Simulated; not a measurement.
# The InAs/GaSb superlattice along [001]: levels across the interface, part 3 of 3

Wanted: how the levels line up in the InAs/GaSb superlattice along [001]. Spin–orbit coupling is left out of the bands unless a step names it.

DFT, LDA, plane-wave PAW, default files, scalar-relativistic.

So far. Step 3 (Bands by layer): The largest force component on a free atom is 0.006 eV/Å, so the atoms are at rest for these settings too.

### 4. An end member: InAs

System of this step: InAs. The structure is tetragonal, space group I-4m2 (No. 119). Conventional cell: a = 4.268 Å, b = 4.268 Å, c = 6.009 Å, α = 90.00°, β = 90.00°, γ = 90.00°. Nearest to In lie 4 As at 2.61 Å. Nearest to As lie 4 In at 2.61 Å. Farther neighbours are not listed.

The pure end member fixes one end of the scale.

input.yaml

```yaml
crystal:
  lattice:
    - [4.2680965312, 0.0, 0.0]
    - [0.0, 4.2680965312, 0.0]
    - [0.0, 0.0, 6.0093009894]
  atoms:
    - { symbol: In, position: [0.0, 0.0, 0.0] }
    - { symbol: As, position: [0.5, 0.0, 0.25] }
    - { symbol: In, position: [0.5, 0.5, 0.5] }
    - { symbol: As, position: [0.0, 0.5, 0.75] }
kpoints:
  mp_grid: { grid: [8, 8, 6] }
scf:
  occupations: { method: fermi_dirac, width: 0.02 }
  n_extra_bands: 8
hamiltonian:
  xc: lda
  pseudopotentials: { kind: paw }
output:
  forces: true
  stress: true
  write_potential: true
  volumetric_format: []
  dos:
    projected: true
    de: 0.05
    e_range: [-30, 12]
    nscf_kmesh: { grid: [10, 10, 8] }
```

The run is started by

```bash
> dft run input.yaml --threads 4 --pin off --max-ram 11264MiB --backend cpu --events-out ev --progress --plain --runs-dir out
```

It took 6.1 s on 4 threads of Intel Xeon 6975P-C (Granite Rapids), shared host; peak memory 0.56 GiB.

Numbers from this step:

```
free energy                                    : -20462.4893 eV
energy at zero smearing                        : -20462.4892 eV
Fermi energy                                   : 7.683 eV
symmetry operations                            : 16
pressure                                       : -0.02580 GPa
zero of energy                                 : Fermi level
share of occupied states in no projected shell : 0.0018 of the occupied states in the window
DOS at the Fermi level                         : 0.0124 states/eV/cell
```

The DOS has structure finer than the step of the table below, so its rows give means over 1 eV, whole bins alone (the curve runs from -16.1 to 5.03 eV). Peaks (eV: height): total -14.3: 110; As 4p -5.8: 3.44, -2.1: 2.44, 2.3: 1.20, 4.2: 1.09; In 5p -10.1: 0.908, -3.2: 1.13, 2.3: 1.59, 4.2: 2.32; As 4s -14.6: 1.14, -10.1: 2.77, 2.3: 0.521; In 5s -5.8: 3.49, 2.3: 1.03.

DOS against E, zero at the Fermi level; means over each step; values in states/eV/cell:

```
E (eV)  total    As 4p   In 5p   As 4s    In 5s    In 4d
   -15   2.43  0.00400  0.0212   0.134  0.00369     2.27
   -14   17.6   0.0992  0.0142  0.0727  0.00431     17.4
   -13      0        0       0       0        0        0
   -12  0.236  0.00448  0.0247   0.138   0.0634  0.00458
   -11   1.58   0.0393   0.291   0.939    0.233   0.0778
   -10   2.18   0.0243   0.462    1.43    0.114    0.145
    -9      0        0       0       0        0        0
    -8      0        0       0       0        0        0
    -7      0        0       0       0        0        0
    -6   1.94    0.883   0.114  0.0539    0.875  0.00630
    -5   1.28    0.579  0.0951   0.112    0.482   0.0101
    -4  0.485    0.222  0.0348  0.0695    0.152  0.00570
    -3   2.40     1.40   0.783  0.0593    0.125   0.0158
    -2   3.37     2.23   0.965  0.0418   0.0944   0.0258
    -1   2.29     1.71   0.503  0.0124   0.0286   0.0253
     0  0.228    0.190  0.0311  6.5e-4  0.00140  0.00346
     1  0.318   0.0783  0.0797  0.0554   0.0969   9.1e-4
     2   2.70    0.645   0.941   0.343    0.588  0.00750
     3   1.92    0.558   0.619   0.152    0.399  0.00460
     4   2.98    0.746    1.47  0.0908    0.275  0.00668
```

Maxima picked by a test of local sharpness, so broad peaks and shoulders can be missing; peaks within 0.45 eV of a curve's cut are left out. Valence peaks, by row:

```
photon energy (eV)  binding energy (eV)  height (% of the maximum within 13 eV)  main shell  its share (%)
              21.2                10.35                                   5.998       In 5p          72.67
              21.2                 5.65                                   46.95       As 4p          95.66
              21.2                    2                                     100       As 4p          88.88
              40.8                14.35                                   561.1       In 4d          99.84
              40.8                 5.65                                   11.31       As 4p          40.44
              40.8                    2                                    14.4       As 4p          62.88
                60                14.35                                   562.3       In 4d          99.93
                60                  5.7                                   5.749       In 4d          63.17
              1487                14.35                                   553.2       In 4d          99.36
              1487                 10.4                                   49.48       As 4s          50.62
              1487                 5.65                                   30.41       In 5s          39.79
              1487                    2                                   33.02       As 4p          69.67
              5950                14.35                                   313.5       In 4d          96.92
              5950                10.35                                     100       As 4s          77.66
              5950                 5.65                                   68.62       In 5s          65.54
              5950                 2.05                                   45.45       As 4p          55.56
```

From the Fermi level. Table of planar mean, electrostatic potential by z:

```
z (Å)  planar mean, electrostatic potential (eV)
 0.00                                      -4.24
 0.27                                      -3.85
 0.53                                      -2.87
 0.80                                      -2.02
 1.07                                     -0.977
 1.34                                     0.0159
 1.74                                     -0.194
 2.00                                      -1.25
 2.27                                      -2.24
 2.54                                      -3.12
 2.80                                      -4.02
 3.07                                      -4.22
 3.34                                      -3.63
 3.61                                      -2.65
 3.87                                      -1.78
 4.14                                     -0.707
 4.54                                      0.246
 4.81                                     -0.441
 5.07                                      -1.52
 5.34                                      -2.44
 5.61                                      -3.38
 5.88                                      -4.14
```

Recipe: projected DOS times atomic cross section and asymmetry factor (linear light, 0° from the polarisation), occupied states only, Fermi edge at 300 K, a Lorentzian width of 0.1 eV growing by 0.08 eV per eV of binding energy, and a resolution of 0.15 eV. Curves are cut 10 eV under the photon energy, above any shell that the free atom's threshold puts out of reach, or at the lower edge of the window: 11.2 eV at 21.2 eV, 16.1 eV at 40.8 eV, 16.1 eV at 60 eV, 16.1 eV at 1486.7 eV and 16.1 eV at 5950 eV. Matrix elements of the solid and inelastic losses aren't modelled, nor non-dipole terms, which matter above 3 keV.

How the area divides among the shells (%):

```
shell  21.2 eV  40.8 eV  60 eV  1486.7 eV  5950 eV
In 5s      0.0      0.4    0.3        2.0      9.2
In 5p     11.4      0.6    0.1        1.3      3.6
In 4d      0.0     95.2   98.7       85.6     59.4
As 4s      0.1      1.2    0.7        5.1     19.5
As 4p     88.5      2.6    0.2        6.1      8.4
```

The DOS rests on a finite mesh, so a small value at the Fermi level is uncertain. At the Fermi level the DOS is 0.01 states/eV a cell, a small value.

### 5. An end member: GaSb

System of this step: GaSb. Symmetry: I-4m2, No. 119, tetragonal system. The conventional cell has a = 4.268 Å, b = 4.268 Å, c = 6.059 Å, α = 90.00°, β = 90.00°, γ = 90.00°. Nearest to Ga lie 4 Sb at 2.62 Å. Nearest to Sb lie 4 Ga at 2.62 Å. Farther neighbours are not listed.

input.yaml, the sections that differ from step 4:

```yaml
crystal:
  lattice:
    - [4.2680965312, 0.0, 0.0]
    - [0.0, 4.2680965312, 0.0]
    - [0.0, 0.0, 6.0585848607]
  atoms:
    - { symbol: Ga, position: [0.0, 0.0, 0.0] }
    - { symbol: Sb, position: [0.5, 0.0, 0.25] }
    - { symbol: Ga, position: [0.5, 0.5, 0.5] }
    - { symbol: Sb, position: [0.0, 0.5, 0.75] }
# kpoints, scf, hamiltonian, output: as in step 4
```

Wall time 6.3 s (4 threads); peak memory 0.56 GiB; 23 s of CPU time.

This step gave:

```
free energy                                    : -20086.1017 eV
energy at zero smearing                        : -20086.1016 eV
Fermi energy                                   : 7.927 eV
pressure                                       : 0.1332 GPa
gap on the k-mesh                              : 0.07646 eV
zero of energy                                 : valence-band maximum
share of occupied states in no projected shell : 0.0014 of the occupied states in the window
```

From the valence-band maximum. Table of planar mean, electrostatic potential by z:

```
z (Å)  planar mean, electrostatic potential (eV)
 0.00                                      -2.10
 0.13                                      -2.10
 0.27                                      -2.09
 0.54                                      -2.26
 0.67                                      -2.47
 0.81                                      -2.67
 0.94                                      -2.86
 1.08                                      -3.11
 1.35                                      -3.51
 1.48                                      -3.58
 1.62                                      -3.55
 1.75                                      -3.44
 1.88                                      -3.24
 2.02                                      -2.98
 2.29                                      -2.57
 2.42                                      -2.37
 2.56                                      -2.18
 2.69                                      -2.10
 2.83                                      -2.09
 3.10                                      -2.10
 3.23                                      -2.09
 3.37                                      -2.10
 3.50                                      -2.18
 3.64                                      -2.37
 3.90                                      -2.76
 4.04                                      -2.98
 4.17                                      -3.24
 4.31                                      -3.44
 4.44                                      -3.55
 4.58                                      -3.58
 4.85                                      -3.35
 4.98                                      -3.11
 5.12                                      -2.86
 5.25                                      -2.67
 5.39                                      -2.47
 5.65                                      -2.12
 5.79                                      -2.09
 5.92                                      -2.10
```

Recipe: projected DOS times atomic cross section and asymmetry factor (linear light, 30° from the polarisation), occupied states only, Fermi edge at 77 K, a Lorentzian width of 0.05 eV growing by 0.05 eV per eV of binding energy, and a resolution of 0.6 eV. Curves are cut 10 eV under the photon energy, above any shell that the free atom's threshold puts out of reach, or at the lower edge of the window: 11.2 eV at 21.2 eV, 30 eV at 150 eV, 30 eV at 900 eV, 30 eV at 1486.7 eV and 30 eV at 8047.8 eV. Matrix elements of the solid and inelastic losses aren't modelled, nor non-dipole terms, which matter above 3 keV.

Share of each shell in the spectrum's area (%), by photon energy:

```
shell  21.2 eV  150 eV  900 eV  1486.7 eV  8047.8 eV
Ga 4s      0.3     0.7     1.1        1.7        9.3
Ga 4p     18.8     0.3     0.7        0.9        1.3
Ga 3d      0.0    95.9    36.6       25.2        5.6
Sb 5s      0.2     0.8     1.5        2.4       18.4
Sb 5p     80.7     0.5     2.2        3.5       13.6
Sb 4d      0.0     1.8    57.9       66.3       51.7
```

### 6. Outcome

In words: No offset is given: the route used here needs clear gaps, and this functional, which underestimates gaps, leaves none in the superlattice and InAs. A full set of core levels wasn't obtained in this session. At 21.2 eV the valence spectrum has its highest listed peaks within 10.8 eV at 1.8 eV (As 4p), 2.4 eV (As 4p) and 6.0 eV (As 4p). At 1486.7 eV the valence spectrum has its highest listed peaks within 13 eV at 1.8 eV (mixed, As 4p leading), 2.4 eV (mixed, As 4p leading), 6.0 eV (mixed, As 4p leading) and 10.6 eV (mixed, As 4s leading), and the deeper In 4d line at 14.7 eV is higher still (without the spin–orbit splitting that a measurement shows). The shell named is the one with most of the intensity, cross sections included, not always the one with most states there. The k-mesh shows a small opening between filled and empty bands, but along the path they come within 0.05 eV of each other or close in steeply between the sampled points, which is below what this mesh and smearing resolve, so no gap is quoted; energies count from the top of the filled bands on the mesh, a little under the Fermi level. Semilocal functionals put filled localised shells such as In 4d too near the top of the filled states. Spin–orbit coupling is left out, which matters for the heavy atoms here.

[Logs are printed without paths, hosts, clocks, repeated set-up lines and the standing remarks that a program may print on its own settings, such as how far it seeks lower states.]

[Hosts, paths, dates, database ids (printed as entryN), source tags and the programs' standing remarks are cut or masked in the printed files.]

[Maps of the electrostatic potential energy from the program leave out the sawtooth potential of an applied field or a dipole correction, so their vacuum need not be flat; work functions include it.]
